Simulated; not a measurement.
# Magnetic state of hypothetical GdP2Os2 from several starts

A self-consistent run ends on one state, which hangs on the start. Several orders of hypothetical GdP2Os2 are therefore started and their energies compared.

Method: PBEsol with U = 7.8 eV on Gd f; plane-wave spin-polarised DFT, collinear, default PAW files, relaxation of atoms and cell.

Most raw output is cut from this account.

### Step 1. Starting point

The structure is tetragonal, space group I4/mmm (No. 139). The conventional cell has a = 4.044 Å, b = 4.044 Å, c = 10.797 Å, α = 90.00°, β = 90.00°, γ = 90.00°. Nearest to Gd lie 10 P at 3.26 to 3.83 Å and 8 Os at 3.37 Å. P has 4 Os at 2.32 Å and 5 P at 3.13 to 3.65 Å and 5 Gd at 3.26 to 3.83 Å nearest. Os has 4 P at 2.32 Å and 4 Os at 2.86 Å and 4 Gd at 3.37 Å nearest. invented: EuP2Os2 (I4/mmm) with Gd for Eu. Farther neighbours are not listed.

### Step 2. A first, coarse relaxation

Cell and atoms are relaxed together, until forces and stress fall under their thresholds.

File input.yaml:

```yaml
crystal:
  lattice:
    - [-2.021757, 2.021757, 5.398458]
    - [2.021757, -2.021757, 5.398458]
    - [2.021757, 2.021757, -5.398458]
  atoms:
    - { symbol: Gd, position: [0.0, 0.0, 0.0], spin: 7.0 }
    - { symbol: P, position: [0.64481757, 0.64481757, 0.0] }
    - { symbol: P, position: [0.35518243, 0.35518243, 0.0] }
    - { symbol: Os, position: [0.25, 0.75, 0.5] }
    - { symbol: Os, position: [0.75, 0.25, 0.5] }
magnetization:
  spin_polarized: true
kpoints:
  mp_grid: { grid: [8, 8, 8] }
hamiltonian:
  xc: pbesol
  hubbard: { sites: [{ species: Gd, l: f, u_eff: 7.8 }] }
scf:
  occupations: { method: fermi_dirac, width: 0.1 }
  lower_state_search: "off"
relax:
  adjacent_minimum: "off"
  f_tol: 0.05
  max_steps: 40
  cell: { stress_tol: 0.5 }
```

Started as:

```
> dft run input.yaml --threads 2 --pin off --max-ram 5120MiB --backend cpu --events-out ev --progress --plain --runs-dir out
```

Wall time 84 s (2 threads of Arm Neoverse V2, shared host); peak memory 0.78 GiB.

The steps of the relaxation:

```tsv
step	energy less that of the first step (eV)	largest force component (eV/Å)	pressure (GPa)	volume (Å³)
1	0.0000	0.8902	-5.01	88.26
2	-0.2900	0.2750	1.20	81.47
3	-0.4637	0.3197	1.44	79.03
4	-0.3977	0.6703	3.29	76.76
5	-0.4877	0.0381	-1.62	79.51
6	-0.4923	0.0031	-0.04	78.75
7*	-0.4899	0.0032	-0.04	78.75
```

Relaxation steps marked * repeat the geometry before them on a plane-wave basis chosen anew for their cell, so energy and pressure can jump there. Relaxation step 4 was tried and not accepted.

Forces are held to the 16 operations that the run works with; a distortion that breaks them can't arise in this run.

```tsv
conventional cell, symmetrised	before	after	change
a (Å)	4.044	4.060	+0.4 %
b (Å)	4.044	4.060	+0.4 %
c (Å)	10.797	9.553	-11.5 %
volume (Å³/atom)	17.65	15.75	-10.8 %
```

The atoms that moved most (Å, as changes of fractional coordinates times the final cell):

```tsv
atom	dx	dy	dz	length
P2	0.000	0.000	-0.177	0.177
P3	0.000	0.000	0.177	0.177
```

The relaxation ends with a largest force component of 0.0032 eV/Å and a pressure of -0.04 GPa.

### Step 3. Relaxation

This relaxation starts from the cell in which the run before ended, with a plane-wave basis chosen for that cell.

input.yaml, the sections that differ from step 2:

```yaml
crystal:
  lattice:
    - [-2.03020885, 2.03020885, 4.77661373]
    - [2.03020885, -2.03020885, 4.77661373]
    - [2.03020885, 2.03020885, -4.77661373]
  atoms:
    - { symbol: Gd, position: [0.0, 0.0, 0.0], spin: 7.0 }
    - { symbol: P, position: [0.62633088, 0.62633088, 0.0] }
    - { symbol: P, position: [0.37366912, 0.37366912, 0.0] }
    - { symbol: Os, position: [0.25, 0.75, 0.5] }
    - { symbol: Os, position: [0.75, 0.25, 0.5] }
kpoints:
  mp_grid: { grid: [12, 12, 12] }
relax:
  adjacent_minimum: "off"
  f_tol: 0.01
  max_steps: 60
  cell: {}
# magnetization, hamiltonian, scf: as in step 2
```

The job ended after 1.9 min (2 threads; peak memory 1.3 GiB).

Little changed from the start: no atom moved by 0.005 Å and no cell edge by 0.1 %.

### Step 4. Run 1 (ferro +)

The first start has every moment pointing the same way.

input.yaml, the sections that differ from step 3:

```yaml
crystal:
  lattice:
    - [-2.02971071, 2.02971071, 4.77849496]
    - [2.02971071, -2.02971071, 4.77849496]
    - [2.02971071, 2.02971071, -4.77849496]
  atoms:
    - { symbol: Gd, position: [0.0, 0.0, 0.0], spin: 7.0 }
    - { symbol: P, position: [0.62634861, 0.62634861, 0.0] }
    - { symbol: P, position: [0.37365139, 0.37365139, 0.0] }
    - { symbol: Os, position: [0.25, 0.75, 0.5] }
    - { symbol: Os, position: [0.75, 0.25, 0.5] }
checkpoint:
  write: ground.run
  compress: false
  write_wavefunctions: false
  write_every: 100000
# magnetization, kpoints, hamiltonian, scf: as in step 3
# relax: removed
```

Wall time 40 s (2 threads); peak memory 1.1 GiB; 78 s of CPU time.

Site moment by atom:

```tsv
atom	site moment (μB)
Gd1	7.07
P2	-0.01
P3	-0.01
Os4	-0.01
Os5	-0.01
```

The run ends ferromagnetic, with moments up to 7.07 μB.

### Step 5. Start 2: antiferro q=(0,1/2,0) +−

Wavevectors q are in fractions of the reciprocal vectors of the first cell as typed.

Opposed moments come next; the k mesh has the same density, so that energies compare.

The cell is doubled to 10 atoms to hold this order.

input.yaml, the sections that differ from step 4:

```yaml
crystal:
  lattice:
    - [-2.02971071, 2.02971071, 4.77849496]
    - [4.05942142, -4.05942142, 9.55698992]
    - [2.02971071, 2.02971071, -4.77849496]
  atoms:
    - { symbol: Gd, position: [0.0, 0.0, 0.0], spin: 7.0 }
    - { symbol: Gd, position: [0.0, 0.5, 0.0], spin: -7.0 }
    - { symbol: P, position: [0.62634861, 0.313174305, 0.0] }
    - { symbol: P, position: [0.62634861, 0.813174305, 0.0] }
    - { symbol: P, position: [0.37365139, 0.186825695, 0.0] }
    - { symbol: P, position: [0.37365139, 0.686825695, 0.0] }
    - { symbol: Os, position: [0.25, 0.375, 0.5] }
    - { symbol: Os, position: [0.25, 0.875, 0.5] }
    - { symbol: Os, position: [0.75, 0.125, 0.5] }
    - { symbol: Os, position: [0.75, 0.625, 0.5] }
kpoints:
  mp_grid: { grid: [12, 6, 12] }
# magnetization, hamiltonian, scf, checkpoint: as in step 4
```

The job ended after 4.6 min (2 threads; peak memory 4.4 GiB).

Residual by cycle:

cycle, log10 residual and a bar from the least value:
```
        1        1.0 ##############################
        2        0.5 ############################
        3       -0.4 ########################
        4       -1.2 ####################
        5       -2.2 ################
        6       -3.1 #############
        8       -4.5 #######
        9       -4.4 #######
       10       -3.8 ##########
       11       -5.3 ###
       12       -5.2 ####
       13       -6.1
```

The run was cut off at its time limit.

After 13 cycles the residual stands at 8.4e-7.

### Step 6. Order 3, typed as antiferro q=(0,0,1/2) +−

A self-consistent run from these starting moments shows which magnetic state they lead to.

This order needs a doubled cell of 10 atoms.

input.yaml, the sections that differ from step 5:

```yaml
crystal:
  lattice:
    - [-2.02971071, 2.02971071, 4.77849496]
    - [2.02971071, -2.02971071, 4.77849496]
    - [4.05942142, 4.05942142, -9.55698992]
  atoms:
    - { symbol: Gd, position: [0.0, 0.0, 0.0], spin: 7.0 }
    - { symbol: Gd, position: [0.0, 0.0, 0.5], spin: -7.0 }
    - { symbol: P, position: [0.62634861, 0.62634861, 0.0] }
    - { symbol: P, position: [0.62634861, 0.62634861, 0.5] }
    - { symbol: P, position: [0.37365139, 0.37365139, 0.0] }
    - { symbol: P, position: [0.37365139, 0.37365139, 0.5] }
    - { symbol: Os, position: [0.25, 0.75, 0.25] }
    - { symbol: Os, position: [0.25, 0.75, 0.75] }
    - { symbol: Os, position: [0.75, 0.25, 0.25] }
    - { symbol: Os, position: [0.75, 0.25, 0.75] }
kpoints:
  mp_grid: { grid: [12, 12, 6] }
# magnetization, hamiltonian, scf, checkpoint: as in step 5
```

Elapsed: 3.4 min, on 2 threads; peak memory 3.1 GiB; 6.8 min of CPU time.

Site moment by atom:

```tsv
atom	site moment (μB)
Gd1	7.08
Gd2	-7.08
P3	0.00
P4	0.00
P5	0.00
P6	0.00
Os7	0.00
Os8	0.00
Os9	0.00
Os10	0.00
```

The run ends antiferromagnetic, with moments up to 7.08 μB, 1.08 meV an atom below the first run in free energy.

### Step 7. Order 4, typed as antiferro q=(1/2,1/2,1/2) +−

The cell is doubled to 10 atoms to hold this order.

This run holds the same structure in another cell (a 5.574 → 11.149 Å, b 5.574 → 9.557 Å, c 11.149 → 4.059 Å, α 137.3 → 90.0°, β 137.3 → 68.6°, γ 62.0 → 31.0°).

input.yaml, the sections that differ from step 6:

```yaml
crystal:
  lattice:
    - [-4.05942142, 4.05942142, 9.55698992]
    - [0.0, 0.0, 9.55698992]
    - [0.0, 4.05942142, 0.0]
  atoms:
    - { symbol: Gd, position: [0.0, 0.0, 0.0], spin: 7.0 }
    - { symbol: Gd, position: [0.5, 0.0, 0.0], spin: -7.0 }
    - { symbol: P, position: [0.0, 0.62634861, 0.0] }
    - { symbol: P, position: [0.5, 0.62634861, 0.0] }
    - { symbol: P, position: [0.0, 0.37365139, 0.0] }
    - { symbol: P, position: [0.5, 0.37365139, 0.0] }
    - { symbol: Os, position: [0.5, 0.75, 0.5] }
    - { symbol: Os, position: [0.0, 0.75, 0.5] }
    - { symbol: Os, position: [0.0, 0.25, 0.5] }
    - { symbol: Os, position: [0.5, 0.25, 0.5] }
kpoints:
  mp_grid: { grid: [6, 12, 12] }
# magnetization, hamiltonian, scf, checkpoint: as in step 6
```

Elapsed: 86 s, on 2 threads; peak memory 2 GiB.

The run ends antiferromagnetic, with moments up to 7.08 μB, 0.900 meV an atom below the first run in free energy.

### Step 8. Energies of the orders

Lowest of the starts tried; no proof of the ground state. Ranking, by row:

```tsv
typed order	final state	order kept	energy over the lowest (meV an atom)	energy (meV a magnetic atom)	largest moment (μB)	net moment (μB a cell)	atoms
antiferro q=(0,0,1/2) +-	antiferromagnetic	yes	0	0	7.083	0	10
antiferro q=(1/2,1/2,1/2) +-	antiferromagnetic	yes	0.183	0.917	7.076	0	10
ferro +	ferromagnetic	yes	1.083	5.417	7.068	7.101	5
```

### Step 9. Summary of results

```
lowest state found                : antiferromagnetic (typed antiferro q=(0,0,1/2) +−)
largest site moment in that state : 7.08 μB
net moment a cell in that state   : 0 μB
next state                        : antiferromagnetic, 0.917 meV a magnetic atom higher
```

Of the runs that finished, the antiferromagnetic state from the start «antiferro q=(0,0,1/2) +−» lies lowest, with moments up to 7.08 μB, 0.92 meV a magnetic atom below the next, another antiferromagnetic state. The two lowest states lie so close that the mesh, the functional or spin–orbit coupling could swap them. The moments on Gd change by no more than 1 % between the orders, so they keep their size. Not in the ranking, since the run did not finish: «antiferro q=(0,1/2,0) +−». Over both relaxations the volume changed by -10.8 %. The shortest Gd–Gd distance went from 4.04 to 4.06 Å.

**Limits.** Only free energies at a smearing of 0.1 eV are compared; with states at the Fermi level the differences shift at zero width. Only the starts of this study were tried; further patterns, canted and longer-period orders are not in the ranking. The program's own search for lower states was off in the run that this rests on. The 4f shell is half filled, so it carries no orbital moment to first order.

[Logs and program files are shortened in this print: banners, set-up blocks, solver, clock and traceback lines can be left out without a mark of their own.]

[Logs are printed without paths, hosts, clocks, repeated set-up lines and the standing remarks that a program may print on its own settings, such as how far it seeks lower states.]

[Hosts, paths, dates, database ids (printed as entryN), source tags and the programs' standing remarks are cut or masked in the printed files.]

[Where a cell is said to come from a database of computed structures, the database is the Materials Project.]
